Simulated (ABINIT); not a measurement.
# Beyond one shot: KI (Pm-3m), part 2 of 2

Wanted: G0W0 and self-consistent gaps of KI (Pm-3m), with the cost of the cycles.

ABINIT 10.8.3; LDA and many-body steps on it, plane waves. Known limits of the many-body steps: not at the basis limit; no spin-orbit coupling; coarse k mesh.

So far. Step 14 (QSGW, cycle 4): Against the cycle before, the gap moves by −0.019 eV.

## (16) Screening, 2×2×2 mesh, 40 bands, screening to 87.1 eV

This step: RPA screening on LDA from quasiparticle energies and orbitals, plane waves, norm-conserving pseudopotentials.

File run.abi:

```
acell 3*1.0 Angstrom
rprim 
  4.291196660000 0.000000000000 0.000000000000
  0.000000000000 4.291196660000 0.000000000000
  0.000000000000 0.000000000000 4.291196660000
ntypat 2
znucl 19 53
natom 2
typat 1 2
xred 
  0.000000000000 0.000000000000 0.000000000000
  0.500000000000 0.500000000000 0.500000000000
pp_dirpath "pseudos"
pseudos "K.upf, I.upf"
ecut 32
ngkpt 2 2 2
nshiftk 1
shiftk 0 0 0
kptopt 1
chksymbreak 0
istwfk *1
occopt 1
irdwfk 1
optdriver 3
nband 40
ecuteps 3.2
inclvkb 2
awtr 1
symchi 1
irdqps 1
gwcalctyp 28
nqptdm 3
qptdm 
  0.5000000000 0.0000000000 0.0000000000
  0.5000000000 0.5000000000 0.0000000000
  0.5000000000 0.5000000000 0.5000000000
indata_prefix "in"
outdata_prefix "out"
tmpdata_prefix "tmp"
```

File mrgscr.stdin:

```
2
merged
q0_SCR
out_SCR
1
```

Command:

```bash
$ OMP_NUM_THREADS=1 mpirun -n 4 abinit run.abi > log; mrgscr < mrgscr.stdin
```

Run time: 2.2 s. Hardware: 4 MPI ranks of Arm Neoverse V2, shared host; peak memory 0.11 GiB.

Numbers from this step:

| Quantity | Value |
| --- | --- |
| plasma frequency | 16.71 eV |
| plane waves in the screening matrix | 147 |

This screening reads the quasiparticle levels of the cycle before.

## (17) QSGW, cycle 5

This step: QSGW on LDA, plane waves, norm-conserving pseudopotentials.

Changes to run.abi since step 16:

```diff
@@ -23,12 +23,10 @@
 irdwfk 1
-optdriver 3
+optdriver 4
 nband 40
-ecuteps 3.2
-inclvkb 2
-awtr 1
-symchi 1
-irdqps 1
 gwcalctyp 28
-nqptdm 3
-qptdm 
+ecutsigx 32
+symsigma 0
+nkptgw 4
+kptgw 
+  0.0000000000 0.0000000000 0.0000000000
   0.5000000000 0.0000000000 0.0000000000
@@ -36,2 +34,12 @@
   0.5000000000 0.5000000000 0.5000000000
+bdgw 
+  1 14
+  1 14
+  1 14
+  1 14
+ecuteps 3.2
+irdscr 1
+ppmodel 1
+irdqps 1
+rhoqpmix 0.3
 indata_prefix "in"
```

Command:

```bash
$ OMP_NUM_THREADS=1 mpirun -n 4 abinit run.abi > log
```

The job ended after 5.4 s (4 MPI ranks; peak memory 0.89 GiB; 21 s of CPU time).

Numbers from this step:

- quasiparticle gap on the mesh: 5.592 eV
- gap of the density functional on the mesh: 2.984 eV
- k of the valence top: 0.5, 0.5, 0
- k of the conduction bottom: 0, 0, 0
- least direct quasiparticle gap on the computed points: 6.015 eV

Against the cycle before, the gap moves by −0.017 eV.

## (18) Screening, 2×2×2 mesh, 40 bands, screening to 87.1 eV

This step: RPA screening on LDA, plane waves, norm-conserving pseudopotentials.

Changes to run.abi since step 17:

```diff
@@ -23,23 +23,13 @@
 irdwfk 1
-optdriver 4
+optdriver 3
 nband 40
+ecuteps 3.2
+inclvkb 2
+awtr 1
+symchi 1
 gwcalctyp 28
-ecutsigx 32
-symsigma 0
-nkptgw 4
-kptgw 
-  0.0000000000 0.0000000000 0.0000000000
-  0.5000000000 0.0000000000 0.0000000000
-  0.5000000000 0.5000000000 0.0000000000
-  0.5000000000 0.5000000000 0.5000000000
-bdgw 
-  1 14
-  1 14
-  1 14
-  1 14
-ecuteps 3.2
-irdscr 1
-ppmodel 1
-irdqps 1
-rhoqpmix 0.3
+mbpt_sciss 2.636 eV
+nqptdm 1
+qptdm 
+  0 0 0
 indata_prefix "in"
```

It took 2.4 s on 4 MPI ranks; peak memory 0.11 GiB.

This step gave:

```
ε∞ with local fields, on this mesh, along the program's q direction : 3.639
the same without local fields                                       : 4.203
plasma frequency                                                    : 16.71 eV
plane waves in the screening matrix                                 : 147
```

This screening uses the functional's bands under a rigid shift, the mean opening of the cycle before.

## (19) Screening, 2×2×2 mesh, 40 bands, screening to 87.1 eV

This step: RPA screening on LDA from quasiparticle energies and orbitals, plane waves, norm-conserving pseudopotentials.

Changes to run.abi since step 18:

```diff
@@ -29,7 +29,9 @@
 symchi 1
+irdqps 1
 gwcalctyp 28
-mbpt_sciss 2.636 eV
-nqptdm 1
+nqptdm 3
 qptdm 
-  0 0 0
+  0.5000000000 0.0000000000 0.0000000000
+  0.5000000000 0.5000000000 0.0000000000
+  0.5000000000 0.5000000000 0.5000000000
 indata_prefix "in"
```

mrgscr.stdin is that of step 16.

Command:

```bash
$ OMP_NUM_THREADS=1 mpirun -n 4 abinit run.abi > log; mrgscr < mrgscr.stdin
```

Wall time 2.2 s (4 MPI ranks); peak memory 0.11 GiB; 8.6 s of CPU time.

This step gave:

```
plasma frequency                    : 16.71 eV
plane waves in the screening matrix : 147
```

This screening reads the quasiparticle levels of the cycle before.

## (20) QSGW, cycle 6

This step: QSGW on LDA, plane waves, norm-conserving pseudopotentials.

Changes to run.abi since step 19:

```diff
@@ -23,12 +23,10 @@
 irdwfk 1
-optdriver 3
+optdriver 4
 nband 40
-ecuteps 3.2
-inclvkb 2
-awtr 1
-symchi 1
-irdqps 1
 gwcalctyp 28
-nqptdm 3
-qptdm 
+ecutsigx 32
+symsigma 0
+nkptgw 4
+kptgw 
+  0.0000000000 0.0000000000 0.0000000000
   0.5000000000 0.0000000000 0.0000000000
@@ -36,2 +34,12 @@
   0.5000000000 0.5000000000 0.5000000000
+bdgw 
+  1 14
+  1 14
+  1 14
+  1 14
+ecuteps 3.2
+irdscr 1
+ppmodel 1
+irdqps 1
+rhoqpmix 0.3
 indata_prefix "in"
```

Command:

```bash
$ OMP_NUM_THREADS=1 mpirun -n 4 abinit run.abi > log
```

Elapsed: 5.4 s, on 4 MPI ranks; peak memory 0.89 GiB.

This step gave:

```yaml
quasiparticle_gap_on_the_mesh: 5.583 eV
gap_of_the_density_functional_on_the_mesh: 2.984 eV
k_of_the_valence_top: 0.5, 0.5, 0
k_of_the_conduction_bottom: 0, 0, 0
least_direct_quasiparticle_gap_on_the_computed_points: 6.006 eV
```

Against the cycle before, the gap moves by −0.009 eV.

## (21) The runs together

Times are wall times on 4 MPI ranks of Arm Neoverse V2, shared host, good to a factor of about two. A run's time includes the screening step that it read.

```csv
run,mesh,bands,screening cutoff (eV),DFT gap (eV),gap on the mesh (eV),direct (eV),ε∞ used,time
G0W0,2×2×2,40,87.1,2.984,4.781,5.199,4.79,5.4 s
"QSGW, cycle 1",2×2×2,40,87.1,2.984,5.170,5.589,4.79,7.9 s
"QSGW, cycle 2",2×2×2,40,87.1,2.984,5.543,5.967,3.76,10 s
"QSGW, cycle 3",2×2×2,40,87.1,2.984,5.628,6.049,3.66,10 s
"QSGW, cycle 4",2×2×2,40,87.1,2.984,5.609,6.031,3.63,10 s
"QSGW, cycle 5",2×2×2,40,87.1,2.984,5.592,6.015,3.63,10 s
"QSGW, cycle 6",2×2×2,40,87.1,2.984,5.583,6.006,3.64,10 s
```

## (22) Outcome

```json
{
 "G0W0": "4.781 eV",
 "QSGW, cycle 1": "5.170 eV",
 "QSGW, cycle 2": "5.543 eV",
 "QSGW, cycle 3": "5.628 eV",
 "QSGW, cycle 4": "5.609 eV",
 "QSGW, cycle 5": "5.592 eV",
 "QSGW, cycle 6": "5.583 eV",
 "known limits": "not at the basis limit; no spin-orbit coupling; coarse k mesh"
}
```

Only the bands that the input lists are updated; the others, empty or deep, keep the functional's energies or take a rigid shift. QSGW ends at 5.58 eV, +0.80 eV from G0W0, after 6 cycles that took 55 s beside the first screening; the last moved the gap by 0.009 eV. Bands and cutoff are finite, so the gap is not at the basis limit. The miss can reach some tenths of an eV and take either sign; the mesh is an error of its own. The 2×2×2 mesh is coarse for this cell, which bears on the long-range parts of exchange and screening. In the updated screening the q = 0 part is built from Kohn-Sham bands under a rigid shift, the other q from the quasiparticle levels. The many-body steps are scalar-relativistic: spin-orbit coupling is not in them.

[Paths, hosts, dates, memory and timing lines, banners, echoed tables and standing remarks are left out of the program output.]

[Logs are printed without paths, hosts, clocks, repeated set-up lines and the standing remarks that a program may print on its own settings, such as how far it seeks lower states.]

[Runs of the session that timed out or met a known fault of the program may be left out.]

[Hosts, paths, dates, database ids (printed as entryN), source tags and the programs' standing remarks are cut or masked in the printed files.]

[G0W0 gaps are taken among the corrected bands and points alone; a level outside them can change the order at an edge.]

[Where the unnamed code stands beside ABINIT at settings called matched, ABINIT's density can come from a denser mesh and the files from another edition; pairs whose starting gaps differed by over 0.03 eV were left out, so agreement reads better than it is.]
